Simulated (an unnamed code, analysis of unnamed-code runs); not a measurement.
# A hop of Zn in Al2ZnS4 (Fd-3m), charge 0, part 5 of 5

How high is the barrier when Zn changes place in Al2ZnS4 (Fd-3m)? The case: V_Zn hop (4.3 Å), charge 0, in a cell of 56 host atoms with 1 Zn taken out.

unnamed code; plane-wave PAW DFT, PBEsol; nudged elastic band between two relaxed defect structures.

So far, barrier forward (eV): step 5 (nudged elastic band, charge 0, PBEsol) 0.682; step 7 (barrier from single points, PBEsol, denser k-mesh) 0.755; step 9 (barrier from single points, LDA, LDA PBEsol, analysis of unnamed-code runs) 0.733.

## (11) Saddle search from image 2

A minimum-mode search from an image of the band needs no end points, and checks the top by another method.

This step: plane-wave PAW DFT, PBEsol; minimum-mode saddle search in a defect supercell, started from an image of the band.

q0.saddle/input.yaml

```yaml
crystal:
  lattice:
    - [9.9740448, 0.0, 0.0]
    - [0.0, 9.9740448, 0.0]
    - [0.0, 0.0, 9.9740448]
  atoms:
    - { symbol: Al, position: [0.374995, 0.37416186, 0.62662458] }
    - { symbol: Al, position: [0.37728308, 0.87369683, 0.12669687] }
    - { symbol: Al, position: [0.87421083, 0.3758117, 0.12479586] }
    - { symbol: Al, position: [0.8742954, 0.87573978, 0.62105838] }
    - { symbol: Al, position: [0.37500445, 0.12659652, 0.87419257] }
    - { symbol: Al, position: [0.37727243, 0.62671947, 0.3737044] }
    - { symbol: Al, position: [0.87429321, 0.12108134, 0.3757584] }
    - { symbol: Al, position: [0.87420829, 0.62474447, 0.87585394] }
    - { symbol: Al, position: [0.12310586, 0.12560517, 0.62561209] }
    - { symbol: Al, position: [0.12719199, 0.62579133, 0.1258154] }
    - { symbol: Al, position: [0.62596503, 0.12398639, 0.12457734] }
    - { symbol: Al, position: [0.62598316, 0.6245878, 0.6239935] }
    - { symbol: Al, position: [0.12478132, 0.375417, 0.87542069] }
    - { symbol: Al, position: [0.11508751, 0.87549124, 0.37551979] }
    - { symbol: Al, position: [0.62448102, 0.38329399, 0.37623045] }
    - { symbol: Al, position: [0.6245451, 0.8761302, 0.88321245] }
    - { symbol: Zn, position: [0.252544, 0.24823608, 0.25245188] }
    - { symbol: Zn, position: [0.25257823, 0.75240923, 0.74827883] }
    - { symbol: Zn, position: [0.75004665, 0.2490454, 0.74912367] }
    - { symbol: Zn, position: [-0.00276253, -0.00319366, 0.00193792] }
    - { symbol: Zn, position: [-0.00278524, 0.50187457, 0.49683792] }
    - { symbol: Zn, position: [0.59730573, -0.09459308, 0.40511474] }
    - { symbol: Zn, position: [0.50140886, 0.5011876, 0.00127799] }
    - { symbol: S, position: [0.38288831, 0.11608955, 0.11474013] }
    - { symbol: S, position: [0.382897, 0.61472723, 0.61608893] }
    - { symbol: S, position: [0.88343914, 0.11674632, 0.61675513] }
    - { symbol: S, position: [0.88903633, 0.61119659, 0.11124276] }
    - { symbol: S, position: [0.36538958, 0.36842266, 0.86843296] }
    - { symbol: S, position: [0.36960265, 0.86569918, 0.3657145] }
    - { symbol: S, position: [0.86527142, 0.36541928, 0.36584762] }
    - { symbol: S, position: [0.86536308, 0.86583763, 0.86546175] }
    - { symbol: S, position: [0.38306012, 0.38469607, 0.38518727] }
    - { symbol: S, position: [0.38314355, 0.8851637, 0.88471108] }
    - { symbol: S, position: [0.88431804, 0.38254022, 0.88256364] }
    - { symbol: S, position: [0.87261578, 0.88282554, 0.38284956] }
    - { symbol: S, position: [0.36069642, 0.13886304, 0.63888337] }
    - { symbol: S, position: [0.36674048, 0.6332825, 0.13328586] }
    - { symbol: S, position: [0.86781329, 0.13589426, 0.13374288] }
    - { symbol: S, position: [0.86784988, 0.63372047, 0.6359173] }
    - { symbol: S, position: [0.13075174, 0.36819487, 0.63436452] }
    - { symbol: S, position: [0.13457877, 0.86638018, 0.1356387] }
    - { symbol: S, position: [0.63326431, 0.36634502, 0.13505438] }
    - { symbol: S, position: [0.63412859, 0.86423838, 0.63364625] }
    - { symbol: S, position: [0.13078033, 0.13437341, 0.86819315] }
    - { symbol: S, position: [0.13457161, 0.63561586, 0.36640549] }
    - { symbol: S, position: [0.63411334, 0.13381611, 0.36424982] }
    - { symbol: S, position: [0.63323521, 0.63490931, 0.86640898] }
    - { symbol: S, position: [0.1188021, 0.38302265, 0.11638355] }
    - { symbol: S, position: [0.11520503, 0.88450596, 0.6161406] }
    - { symbol: S, position: [0.61610746, 0.38370621, 0.61736073] }
    - { symbol: S, position: [0.61762775, 0.8855553, 0.12235781] }
    - { symbol: S, position: [0.11521536, 0.11609819, 0.38451364] }
    - { symbol: S, position: [0.11881511, 0.61639646, 0.88302407] }
    - { symbol: S, position: [0.61611631, 0.11721213, 0.8837131] }
    - { symbol: S, position: [0.6175928, 0.62238601, 0.38559736] }
basis:
  ecutwfc: 420
  xc_grid: 2
hamiltonian:
  xc: pbesol
kpoints:
  mp_grid: { grid: [1, 1, 1], shift: [0.25, 0.25, 0.25] }
scf:
  occupations: { method: fermi_dirac, width: 0.01 }
  max_iter: 120
output:
  forces: true
saddle:
  mode_guess:
    - [0.006, 0.0168, -0.0028]
    - [-0.0044, 0.0039, 0.0322]
[... 1 atom line left out ...]
    - [-0.027, 0.0073, 0.0261]
[... 1 atom line left out ...]
    - [-0.0044, 0.032, 0.0033]
    - [-0.0265, 0.0263, 0.0067]
[... 4 atom lines left out ...]
    - [-0.0111, 0.0246, 0.0057]
[... 9 atom lines left out ...]
    - [0.556, -0.5631, -0.5645]
[... 6 atom lines left out ...]
    - [0.0882, 0.0266, 0.0268]
[... 5 atom lines left out ...]
    - [0.0003, 0.0139, 0.0135]
[... 7 atom lines left out ...]
    - [-0.0256, 0.0159, -0.0603]
[... 2 atom lines left out ...]
    - [-0.0258, -0.0601, 0.0162]
[... 4 atom lines left out ...]
    - [0.0022, -0.0038, 0.0047]
[... 3 atom lines left out ...]
    - [0.0022, 0.0058, -0.0045]
  f_tol: 0.05
  max_steps: 30
  order_check: false
  dr2_threshold: 1.0e-08
```

The run is started by

```
> dft run input.yaml --threads 4 --pin off --max-ram 7536MiB --backend cpu --events-out ev --progress --plain --runs-dir out
```

Numbers of over 12 decimals in the logs are rounded to 6 here.

Log:

```text
[...]
Warning: saddle: disabling space-group detection — the unstable mode generally breaks the start geometry's symmetry, and a symmetrised force would hide it, so no spatial operation reduces the k-mesh or symmetrises the density; [...]
[...]
saddle search: every force call converges dr2 to 1.0e-8 eV
Crystal: 55 atoms, lattice volume = 992.234 Å³
Basis set: ecut = 420 eV, 19381 PW (Γ), exchange–correlation on 144×144×144 points (8 copies of the dense FFT grid, shifted against one another)
Bands: 217, of which v1, the nominal top of the filled ones, is band 162 counted from 1 (161 counted from 0)
Symmetry: 1 space group operations
k-points: 1
[...]
SCF iter   1: F=—  HF=-59731.359333 eV  |F-HF|=—  |Δ(HF+E_count)|=         —  Δρ=8.83e-3  dr2=1.85e0  ethr=1.77e-3  ⟨swp⟩=7.0  Hψ=1026  notcnv=0  defer=31
[...]
- { symbol: S, position: [0.382882, 0.614759, 0.616186] }
    - { symbol: S, position: [0.883452, 0.116813, 0.616828] }
    - { symbol: S, position: [0.889019, 0.611273, 0.111290] }
    - { symbol: S, position: [0.365432, 0.368347, 0.868364] }
    - { symbol: S, position: [0.369744, 0.865784, 0.365801] }
    - { symbol: S, position: [0.865330, 0.365539, 0.365847] }
    - { symbol: S, position: [0.865330, 0.865830, 0.865556] }
[...]
- { symbol: S, position: [0.115163, 0.116041, 0.384481] }
    - { symbol: S, position: [0.118794, 0.616374, 0.882963] }
    - { symbol: S, position: [0.616122, 0.117260, 0.883756] }
    - { symbol: S, position: [0.617451, 0.622308, 0.385630] }
  unstable mode:
  mode_guess:
    - [-0.00522252, 0.02474411, 0.00612028]
    - [-0.01483088, 0.01374133, 0.04756412]
    - [-0.00644394, 0.00958650, 0.00283359]
    - [-0.04560042, 0.01822028, 0.03667001]
    - [-0.00508895, 0.00602480, 0.02466092]
[...]
- [-0.02692283, -0.00416759, 0.00661071]
    - [-0.00810922, 0.00975217, 0.00316679]
    - [-0.00790502, -0.00689144, 0.02291601]
    - [-0.01291432, 0.02146067, 0.00584414]
[key lines of the parts left out:]
SCF converged after 7 iterations
Free energy (F): -59730.942854 eV
Fermi energy:    5.989373 eV
```

Elapsed: 3.3 min, on 4 threads of Arm Neoverse V1, shared host; peak memory 1.5 GiB.

Read from the output:

* free energy: -59730.9429 eV
* smearing term TS: 0.003656 eV
* barrier forward: 0.6820 eV
* barrier of band: 0.6821 eV

This gives 0.682 eV against the band's 0.682 eV: both methods end at the same energy.

## (12) Outcome

| Quantity | Value |
| --- | --- |
| barrier forward | 0.68 eV |
| barrier backward | 0.68 eV |
| end less start | 0.00 eV |
| hop length | 4.25 Å |
| band iterations, as the log counts them | 7 |
| barrier from single points, PBEsol, denser k-mesh | 0.76 eV |
| barrier from single points, LDA | 0.73 eV |
| saddle search from image 2 | 0.68 eV |

**Reading.** The top of the band lies 0.68 eV above the start and 0.68 eV above the end, which are alike in energy and neighbours. On the mesh of more k-points the top lies 0.76 eV above the start and 0.76 eV above the end, so the band's own sampling is not converged. At an end point levels at the Fermi energy are partly filled, so the charge state there isn't a clean one. Across functionals on this path (PBEsol 0.682 and LDA 0.733 eV) the forward values spread by 0.051 eV. What this leaves open: one k-point off the zone centre stands for the whole zone.

[Logs are printed without paths, hosts, clocks, repeated set-up lines and the standing remarks that a program may print on its own settings, such as how far it seeks lower states.]

[Hosts, paths, dates, database ids (printed as entryN), source tags and the programs' standing remarks are cut or masked in the printed files.]
